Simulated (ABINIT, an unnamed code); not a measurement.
# AgCl (Pm-3m): G0W0 with ABINIT, start to end

Aim: the G0W0 gap of AgCl (Pm-3m) on LDA, step by step.

Method: LDA and many-body steps on it, plane waves, in ABINIT 10.8.3.

### Step 1. The structure

The structure is cubic, space group Pm-3m (No. 221). Conventional cell: a = 3.434 Å, b = 3.434 Å, c = 3.434 Å, α = 90.00°, β = 90.00°, γ = 90.00°. Nearest to Ag lie 8 Cl at 2.97 Å. Cl has 8 Ag at 2.97 Å nearest. Farther neighbours and most contacts between anions are not listed.

The cell and positions are those that the Materials Project relaxed with its own functionals (PBE, PBE+U or r2SCAN), kept fixed. This is not the form that AgCl usually takes at ambient conditions.

### Step 2. Ground state

This step: ABINIT 10.8.3; DFT, LDA, plane waves, norm-conserving pseudopotentials.

The ground-state density comes first.

run.abi reads:

```
acell 3*1.0 Angstrom
rprim 
  3.433973000000 0.000000000000 0.000000000000
  0.000000000000 3.433973000000 0.000000000000
  0.000000000000 0.000000000000 3.433973000000
ntypat 2
znucl 47 17
natom 2
typat 1 2
xred 
  0.000000000000 0.000000000000 0.000000000000
  0.500000000000 0.500000000000 0.500000000000
pp_dirpath "pseudos"
pseudos "Ag.upf, Cl.upf"
ecut 39
ngkpt 6 6 6
nshiftk 1
shiftk 0 0 0
kptopt 1
chksymbreak 0
nband 18
occopt 1
tolvrs 1e-10
nstep 60
prtwf 0
optforces 0
optstress 0
indata_prefix "in"
outdata_prefix "out"
tmpdata_prefix "tmp"
```

On the command line:

```sh
> OMP_NUM_THREADS=1 mpirun -n 4 abinit run.abi > log
```

Numbers of over 12 decimals in the logs are rounded to 6 here.

The program printed:

```text
.Version 10.8.3 of ABINIT. v10.8.2 released Aug 2026.

 Symmetries : space group Pm -3 m (#221); Bravais cP (primitive cubic)
================================================================================
 Values of the parameters that define the memory need of the present run
     intxc =       0    ionmov =       0      iscf =       7    lmnmax =       6
     lnmax =       6     mgfft =      40  mpssoang =       3    mqgrid =    3001
     natom =       2  nloc_mem =       1    nspden =       1   nspinor =       1
    nsppol =       1      nsym =      48    n1xccc =    2501    ntypat =       2
    occopt =       1   xclevel =       1
-    mband =          18        mffmem =           1         mkmem =           5
       mpw =        3200          nfft =       64000          nkpt =          20
================================================================================
  Rough estimation (10% accuracy) of disk space for files :
================================================================================

--------------------------------------------------------------------------------
------------- Echo of variables that govern the present computation ------------
--------------------------------------------------------------------------------
 -outvars: echo values of preprocessed input variables --------
            acell      1.8897261259E+00  1.8897261259E+00  1.8897261259E+00 Bohr

      chksymbreak           0
             ecut      3.90000000E+01 Hartree
-          fftalg         312

              ixc       -1012
              kpt      0.00000000E+00  0.00000000E+00  0.00000000E+00
                       1.66666667E-01  0.00000000E+00  0.00000000E+00
                       3.33333333E-01  0.00000000E+00  0.00000000E+00
                       5.00000000E-01  0.00000000E+00  0.00000000E+00
                       1.66666667E-01  1.66666667E-01  0.00000000E+00
                       3.33333333E-01  1.66666667E-01  0.00000000E+00
                       5.00000000E-01  1.66666667E-01  0.00000000E+00
                       3.33333333E-01  3.33333333E-01  0.00000000E+00
                       5.00000000E-01  3.33333333E-01  0.00000000E+00
   [... 9 further rows ...]
                       5.00000000E-01  5.00000000E-01  3.33333333E-01
                       5.00000000E-01  5.00000000E-01  5.00000000E-01
         kptrlatt        6    0    0      0    6    0      0    0    6
          kptrlen      3.89356110E+01
P           mkmem           5
            natom           2
            nband          18
            ngfft          40      40      40
             nkpt          20
            nstep          60
             nsym          48
           ntypat           2
              occ      2.000000  2.000000  2.000000  2.000000  2.000000  2.000000
                       2.000000  2.000000  2.000000  2.000000  2.000000  2.000000
                       2.000000  0.000000  0.000000  0.000000  0.000000  0.000000
        optforces           0
        optstress           0
            prtwf           0
            rprim      3.4339730000E+00  0.0000000000E+00  0.0000000000E+00
[...]
spgroup         221

           tolvrs      1.00000000E-10

             xred      0.0000000000E+00  0.0000000000E+00  0.0000000000E+00
[...]
znucl       47.00000   17.00000

================================================================================

 chkinp: Checking input parameters for consistency.

================================================================================
== DATASET  1 ==================================================================
-   mpi_nproc: 4, omp_nthreads: 1 (-1 if OMP is not activated)

--- !DatasetInfo
iteration_state: {dtset: 1, }
dimensions: {natom: 2, nkpt: 20, mband: 18, nsppol: 1, nspinor: 1, nspden: 1, mpw: 3200, }
cutoff_energies: {ecut:  39.0, pawecutdg:  -1.0, }
electrons: {nelect:   2.60000000E+01, charge:   0.00000000E+00, occopt:   1.00000000E+00, tsmear:   1.00000000E-02, }

 Real(R)+Recip(G) space primitive vectors, cartesian coordinates (Bohr,Bohr^-1):
 R(1)=  6.4892685  0.0000000  0.0000000  G(1)=  0.1541006  0.0000000  0.0000000
 R(2)=  0.0000000  6.4892685  0.0000000  G(2)=  0.0000000  0.1541006  0.0000000
 R(3)=  0.0000000  0.0000000  6.4892685  G(3)=  0.0000000  0.0000000  0.1541006
 Unit cell volume ucvol=  2.7326703E+02 bohr^3
 Angles (23,13,12)=  9.00000000E+01  9.00000000E+01  9.00000000E+01 degrees

 getcut: wavevector=  0.0000  0.0000  0.0000  ngfft=  40  40  40
         ecut(hartree)=     39.000   => boxcut(ratio)=   2.19264

--- Pseudopotential description ------------------------------------------------
- Ag Generated using ONCVPSP code by D. R. Hamann
- 47.00000  19.00000  180309                  znucl, zion, pspdat
12 -1012 2 -1 1484                            pspcod,pspxc,lmax,lloc,mmax
     nproj     2     2     2
  pspatm : epsatm=   27.75151743
         --- l  ekb(1:nproj) -->
[...]
pspatm: atomic psp has been read  and splines computed

- Cl Generated using ONCVPSP code by D. R. Hamann
- 17.00000   7.00000  180309                  znucl, zion, pspdat
12 -1012 2 -1 1016                            pspcod,pspxc,lmax,lloc,mmax
     nproj     2     2     2
  pspatm : epsatm=    8.88507506
         --- l  ekb(1:nproj) -->
[...]
2   -2.920207   -0.831515
 pspatm: atomic psp has been read  and splines computed

   9.52551405E+02                                ecore*ucvol(ha*bohr**3)
--------------------------------------------------------------------------------

_setup2: Arith. and geom. avg. npw (full set) are    3180.319    3180.308

================================================================================

--- !BeginCycle
iteration_state: {dtset: 1, }
solver: {iscf: 7, nstep: 60, nline: 4, wfoptalg: 0, }
tolerances: {tolvrs: 1.00E-10, }

     iter   Etot(hartree)      deltaE(h)  residm     vres2
 ETOT  1  -171.24641401052    -1.712E+02 1.641E-01 1.304E+02
 ETOT  2  -171.39524715183    -1.488E-01 4.577E-03 1.900E+01
 ETOT  3  -171.39802623190    -2.779E-03 6.507E-04 5.932E-01
 ETOT  4  -171.39805001805    -2.379E-05 3.490E-04 2.089E-01
 ETOT  5  -171.39810760690    -5.759E-05 8.060E-05 1.037E-03
 ETOT  6  -171.39810790868    -3.018E-07 4.111E-05 2.289E-05
 ETOT  7  -171.39810791571    -7.023E-09 1.614E-05 1.027E-07
 ETOT  8  -171.39810791574    -3.632E-11 1.038E-05 1.852E-09
 ETOT  9  -171.39810791574     2.188E-12 6.998E-06 3.845E-12

 At SCF step    9       vres2   =  3.85E-12 < tolvrs=  1.00E-10 =>converged.

--- !ResultsGS
iteration_state: {dtset: 1, }
comment   : Summary of ground state results
lattice_vectors:
- [  6.4892685,   0.0000000,   0.0000000, ]
- [  0.0000000,   6.4892685,   0.0000000, ]
- [  0.0000000,   0.0000000,   6.4892685, ]
lattice_lengths: [   6.48927,    6.48927,    6.48927, ]
lattice_angles: [ 90.000,  90.000,  90.000, ] # degrees, (23, 13, 12)
lattice_volume:   2.7326703E+02
convergence: {deltae:  2.188E-12, res2:  3.845E-12, residm:  6.998E-06, diffor:  0.000E+00, }
etotal    :  -1.71398108E+02
entropy   :   0.00000000E+00
fermie    :   1.65894675E-01
cartesian_stress_tensor: null
pressure_GPa: null
xred      :
- [  0.0000E+00,   0.0000E+00,   0.0000E+00, Ag]
- [  5.0000E-01,   5.0000E-01,   5.0000E-01, Cl]
cartesian_forces: null
force_length_stats: {min: null, max: null, mean: null, }

 Integrated electronic density in atomic spheres:
 ------------------------------------------------
 Atom  Sphere_radius  Integrated_density
    1        2.00000         16.33034650
    2        2.00000          4.96990312
================================================================================

 ----iterations are completed or convergence reached----

 Mean square residual over all n,k,spin=   24.812E-09; max=  69.979E-07
 reduced coordinates (array xred) for    2 atoms
       0.000000000000      0.000000000000      0.000000000000
       0.500000000000      0.500000000000      0.500000000000
 rms dE/dt=  0.0000E+00; max dE/dt=  0.0000E+00; dE/dt below (all hartree)
    1       0.000000000000      0.000000000000      0.000000000000
    2       0.000000000000      0.000000000000      0.000000000000

 cartesian coordinates (angstrom) at end:
    1      0.000000     0.000000     0.000000
    2      1.716986     1.716986     1.716986
 length scales=  1.889726125908  1.889726125908  1.889726125908 bohr
              =  1.000000000000  1.000000000000  1.000000000000 angstroms
 prteigrs : about to open file out_EIG
 Fermi (or HOMO) energy (hartree) =   0.16589   Average Vxc (hartree)=  -0.40974
 Eigenvalues (hartree) for nkpt=  20  k points:
 kpt#   1, nband= 18, wtk=  0.00463, kpt=  0.0000  0.0000  0.0000 (reduced coord)
  -3.12359   -1.78529   -1.78529   -1.78529   -0.36749    0.06254    0.06254    0.09791
   0.09791    0.09791    0.11025    0.11025    0.11025    0.17593    0.50299    0.50299
   0.65603    0.65603
 prteigrs : prtvol=0 or 1, do not print more k-points.

--- !EnergyTerms
iteration_state     : {dtset: 1, }
comment             : Components of total free energy in Hartree
kinetic             :  5.87074057535134E+01
hartree             :  4.83131913912508E+01
xc                  : -2.74551242514876E+01
Ewald energy        : -1.06067959427003E+02
psp_core            :  3.48578977212066E+00
local_psp           : -1.48207366713689E+02
non_local_psp       : -1.74044440446015E-01
total_energy        : -1.71398107915740E+02
total_energy_eV     : -4.66398011632554E+03
band_energy         : -1.63105656619984E+01

== END DATASET(S) ==============================================================
================================================================================

 -outvars: echo values of variables after computation  --------
           etotal     -1.7139810792E+02
            nband          18
             nkpt          20
          spgroup         221
 [... the other variables as echoed above ...]

 Calculation completed.
```

The job ended after 7.7 s (4 MPI ranks of Intel Xeon 6975P-C (Granite Rapids), shared host; peak memory 0.35 GiB).

Numbers from this step:

| Property | Result |
| --- | --- |
| total energy | -4663.9801 eV |
| gap | 0.2732 eV |
| k of the valence top | 0.5, 0, 0 |
| k of the conduction bottom | 0, 0, 0 |
| least direct gap | 1.787 eV |

The gap is indirect, with the least direct gap 1.51 eV higher.

### Step 3. Bands along the symmetry lines

The cheap functional maps the bands first; the places of the edges decide which points the dearer methods must see.

run.abi reads:

```
acell 3*1.0 Angstrom
rprim 
  3.433973000000 0.000000000000 0.000000000000
  0.000000000000 3.433973000000 0.000000000000
  0.000000000000 0.000000000000 3.433973000000
ntypat 2
znucl 47 17
natom 2
typat 1 2
xred 
  0.000000000000 0.000000000000 0.000000000000
  0.500000000000 0.500000000000 0.500000000000
pp_dirpath "pseudos"
pseudos "Ag.upf, Cl.upf"
ecut 39
iscf -2
irdden 1
kptopt 0
nkpt 50
kpt 
  0.00000000 0.00000000 0.00000000
  0.00000000 0.06250000 0.00000000
  0.00000000 0.12500000 0.00000000
  0.00000000 0.18750000 0.00000000
  0.00000000 0.25000000 0.00000000
  0.00000000 0.31250000 0.00000000
  0.00000000 0.37500000 0.00000000
  0.00000000 0.43750000 0.00000000
  0.00000000 0.50000000 0.00000000
  0.06250000 0.50000000 0.00000000
  0.12500000 0.50000000 0.00000000
  0.18750000 0.50000000 0.00000000
  0.25000000 0.50000000 0.00000000
  0.31250000 0.50000000 0.00000000
  0.37500000 0.50000000 0.00000000
  0.43750000 0.50000000 0.00000000
  0.50000000 0.50000000 0.00000000
  0.43750000 0.43750000 0.00000000
  0.37500000 0.37500000 0.00000000
  0.31250000 0.31250000 0.00000000
  0.25000000 0.25000000 0.00000000
  0.18750000 0.18750000 0.00000000
  0.12500000 0.12500000 0.00000000
  0.06250000 0.06250000 0.00000000
  0.00000000 0.00000000 0.00000000
  0.06250000 0.06250000 0.06250000
  0.12500000 0.12500000 0.12500000
  0.18750000 0.18750000 0.18750000
  0.25000000 0.25000000 0.25000000
  0.31250000 0.31250000 0.31250000
  0.37500000 0.37500000 0.37500000
  0.43750000 0.43750000 0.43750000
  0.50000000 0.50000000 0.50000000
  0.43750000 0.50000000 0.43750000
  0.37500000 0.50000000 0.37500000
  0.31250000 0.50000000 0.31250000
  0.25000000 0.50000000 0.25000000
  0.18750000 0.50000000 0.18750000
  0.12500000 0.50000000 0.12500000
  0.06250000 0.50000000 0.06250000
  0.00000000 0.50000000 0.00000000
  0.50000000 0.50000000 0.50000000
  0.50000000 0.50000000 0.43750000
  0.50000000 0.50000000 0.37500000
  0.50000000 0.50000000 0.31250000
  0.50000000 0.50000000 0.25000000
  0.50000000 0.50000000 0.18750000
  0.50000000 0.50000000 0.12500000
  0.50000000 0.50000000 0.06250000
  0.50000000 0.50000000 0.00000000
istwfk *1
nband 20
nbdbuf 2
tolwfr 1e-08
nstep 40
prtwf 0
prtvol 0
indata_prefix "in"
outdata_prefix "out"
tmpdata_prefix "tmp"
```

The program printed:

```text
.Version 10.8.3 of ABINIT. v10.8.2 released Aug 2026.

 Symmetries : space group Pm -3 m (#221); Bravais cP (primitive cubic)
[... echo of the input left out ...]
== DATASET  1 ==================================================================
-   mpi_nproc: 4, omp_nthreads: 1 (-1 if OMP is not activated)

--- !DatasetInfo
iteration_state: {dtset: 1, }
dimensions: {natom: 2, nkpt: 50, mband: 20, nsppol: 1, nspinor: 1, nspden: 1, mpw: 3202, }
cutoff_energies: {ecut:  39.0, pawecutdg:  -1.0, }
electrons: {nelect:   2.60000000E+01, charge:   0.00000000E+00, occopt:   1.00000000E+00, tsmear:   1.00000000E-02, }

 Real(R)+Recip(G) space primitive vectors, cartesian coordinates (Bohr,Bohr^-1):
 R(1)=  6.4892685  0.0000000  0.0000000  G(1)=  0.1541006  0.0000000  0.0000000
 R(2)=  0.0000000  6.4892685  0.0000000  G(2)=  0.0000000  0.1541006  0.0000000
 R(3)=  0.0000000  0.0000000  6.4892685  G(3)=  0.0000000  0.0000000  0.1541006
 Unit cell volume ucvol=  2.7326703E+02 bohr^3
 Angles (23,13,12)=  9.00000000E+01  9.00000000E+01  9.00000000E+01 degrees

 getcut: wavevector=  0.0000  0.0000  0.0000  ngfft=  40  40  40
         ecut(hartree)=     39.000   => boxcut(ratio)=   2.19264

--- Pseudopotential description ------------------------------------------------
- Ag Generated using ONCVPSP code by D. R. Hamann
- 47.00000  19.00000  180309                  znucl, zion, pspdat
12 -1012 2 -1 1484                            pspcod,pspxc,lmax,lloc,mmax
     nproj     2     2     2
  pspatm : epsatm=   27.75151743
         --- l  ekb(1:nproj) -->
             0    9.563916   -0.377404
             1    3.385278   -0.142579
             2   -1.707172   -0.417657
 pspatm: atomic psp has been read  and splines computed

- Cl Generated using ONCVPSP code by D. R. Hamann
- 17.00000   7.00000  180309                  znucl, zion, pspdat
12 -1012 2 -1 1016                            pspcod,pspxc,lmax,lloc,mmax
     nproj     2     2     2
  pspatm : epsatm=    8.88507506
         --- l  ekb(1:nproj) -->
[...]
pspatm: atomic psp has been read  and splines computed

--------------------------------------------------------------------------------

================================================================================
 prteigrs : about to open file out_EIG
 Non-SCF case, kpt    1 (  0.00000  0.00000  0.00000), residuals and eigenvalues=
  8.73E-09  1.36E-09  1.45E-09  3.43E-09  6.04E-09  3.52E-09  4.82E-09  2.31E-09
  2.38E-09  5.95E-09  1.64E-09  4.50E-09  6.01E-09  6.63E-09  4.25E-09  7.33E-09
  2.32E-09  4.03E-09  1.17E-08  4.82E-09
 -3.1236E+00 -1.7853E+00 -1.7853E+00 -1.7853E+00 -3.6749E-01  6.2544E-02
  6.2544E-02  9.7912E-02  9.7912E-02  9.7912E-02  1.1025E-01  1.1025E-01
  1.1025E-01  1.7593E-01  5.0299E-01  5.0299E-01  6.5603E-01  6.5603E-01
  6.5603E-01  7.4541E-01
 Non-SCF case, kpt    2 (  0.00000  0.06250  0.00000), residuals and eigenvalues=
[...]
6.5100E-01  7.4781E-01
 Non-SCF case, kpt    3 (  0.00000  0.12500  0.00000), residuals and eigenvalues=
[...]
6.01E-09  9.58E-09  8.94E-09  4.38E-04
[...]
6.4191E-01  7.4484E-01
[...]
Non-SCF case, kpt   49 (  0.50000  0.50000  0.06250), residuals and eigenvalues=
[...]
6.6453E-01  6.8810E-01
 Non-SCF case, kpt   50 (  0.50000  0.50000  0.00000), residuals and eigenvalues=
[...]
3.2347E-02  7.0944E-02  8.6082E-02  8.7102E-02  8.7102E-02  1.0925E-01
  1.3401E-01  2.5852E-01  4.8446E-01  4.8446E-01  5.4569E-01  6.5585E-01
  6.5585E-01  7.1368E-01

--- !ResultsGS
iteration_state: {dtset: 1, }
comment   : Summary of ground state results
lattice_vectors:
- [  6.4892685,   0.0000000,   0.0000000, ]
- [  0.0000000,   6.4892685,   0.0000000, ]
- [  0.0000000,   0.0000000,   6.4892685, ]
lattice_lengths: [   6.48927,    6.48927,    6.48927, ]
lattice_angles: [ 90.000,  90.000,  90.000, ] # degrees, (23, 13, 12)
lattice_volume:   2.7326703E+02
convergence: {deltae:  0.000E+00, res2:  0.000E+00, residm:  9.978E-09, diffor:  0.000E+00, }
etotal    :  -1.71398108E+02
entropy   :   0.00000000E+00
fermie    :   1.65894675E-01
cartesian_stress_tensor: null
pressure_GPa: null
xred      :
- [  0.0000E+00,   0.0000E+00,   0.0000E+00, Ag]
- [  5.0000E-01,   5.0000E-01,   5.0000E-01, Cl]
cartesian_forces: null
force_length_stats: {min: null, max: null, mean: null, }

 Integrated electronic density in atomic spheres:
 ------------------------------------------------
 Atom  Sphere_radius  Integrated_density
[...]
================================================================================

 ----iterations are completed or convergence reached----

 Mean square residual over all n,k,spin=   51.384E-10; max=  99.780E-10
 reduced coordinates (array xred) for    2 atoms
       0.000000000000      0.000000000000      0.000000000000
       0.500000000000      0.500000000000      0.500000000000

 cartesian coordinates (angstrom) at end:
[...]
length scales=  1.889726125908  1.889726125908  1.889726125908 bohr
              =  1.000000000000  1.000000000000  1.000000000000 angstroms
 prteigrs : about to open file out_EIG
 Eigenvalues (hartree) for nkpt=  50  k points:
 kpt#   1, nband= 20, wtk=  1.00000, kpt=  0.0000  0.0000  0.0000 (reduced coord)
[...]
kpt#   2, nband= 20, wtk=  1.00000, kpt=  0.0000  0.0625  0.0000 (reduced coord)
[...]
kpt#   3, nband= 20, wtk=  1.00000, kpt=  0.0000  0.1250  0.0000 (reduced coord)
[...]
kpt#  49, nband= 20, wtk=  1.00000, kpt=  0.5000  0.5000  0.0625 (reduced coord)
[...]
0.55160    0.66453    0.66453    0.68810
 kpt#  50, nband= 20, wtk=  1.00000, kpt=  0.5000  0.5000  0.0000 (reduced coord)
  -3.12356   -1.78562   -1.78562   -1.78524   -0.33844    0.03235    0.03235    0.07094
   0.08608    0.08710    0.08710    0.10925    0.13401    0.25852    0.48446    0.48446
   0.54569    0.65585    0.65585    0.71368

== END DATASET(S) ==============================================================
================================================================================

 -outvars: echo values of variables after computation  --------
            nband          20
             nkpt          50
          spgroup         221
 [... the other variables as echoed above ...]

 Calculation completed.
```

Run time: 8.9 s. Hardware: 4 MPI ranks; peak memory 0.35 GiB; 35 s of CPU time.

This step gave:

```yaml
gap: 0.2732 eV
k_of_the_valence_top: 0, 0.5, 0
k_of_the_conduction_bottom: 0, 0, 0
least_direct_gap: 1.787 eV
```

The gap is 0.273 eV, as in the run before at this level.

Electronic bands along the path, in eV, zero at the top of the highest filled band:

```csv
point,band 10,band 11,band 12,band 13,band 14,band 15,band 16,band 17
Γ,-1.85,-1.51,-1.51,-1.51,0.27,9.17,9.17,13.34
halfway,-1.94,-1.82,-0.57,-0.57,2.25,8.36,9.16,11.08
X,-1.80,-1.47,0.00,0.00,4.62,5.28,9.14,9.69
halfway,-1.98,-1.52,-1.39,-0.35,3.79,6.51,9.24,10.50
M,-2.14,-2.14,-1.54,-0.87,2.52,8.67,8.67,10.33
halfway,-2.00,-1.66,-1.57,-0.42,3.49,7.51,9.28,10.58
Γ,-1.85,-1.51,-1.51,-1.51,0.27,9.17,9.17,13.34
halfway,-2.19,-1.98,-0.80,-0.80,3.68,8.04,8.04,9.99
R,-1.52,-0.19,-0.19,-0.19,4.51,4.51,4.51,6.39
halfway,-2.01,-1.90,-1.34,-0.16,3.79,6.66,6.74,11.96
X,-1.80,-1.47,0.00,0.00,4.62,5.28,9.14,9.69
jump to R,-1.52,-0.19,-0.19,-0.19,4.51,4.51,4.51,6.39
halfway,-1.53,-1.20,-1.20,-0.38,3.03,6.34,6.34,10.12
M,-2.14,-2.14,-1.54,-0.87,2.52,8.67,8.67,10.33
```

(Part 1 of 2 ends here.)

[Paths, hosts, dates, memory and timing lines, banners, echoed tables and standing remarks are left out of the program output.]

[Logs are printed without paths, hosts, clocks, repeated set-up lines and the standing remarks that a program may print on its own settings, such as how far it seeks lower states.]

[Runs of the session that timed out or met a known fault of the program may be left out.]

[Hosts, paths, dates, database ids (printed as entryN), source tags and the programs' standing remarks are cut or masked in the printed files.]

[G0W0 gaps are taken among the corrected bands and points alone; a level outside them can change the order at an edge.]

[Where the unnamed code stands beside ABINIT at settings called matched, ABINIT's density can come from a denser mesh and the files from another edition; pairs whose starting gaps differed by over 0.03 eV were left out, so agreement reads better than it is.]
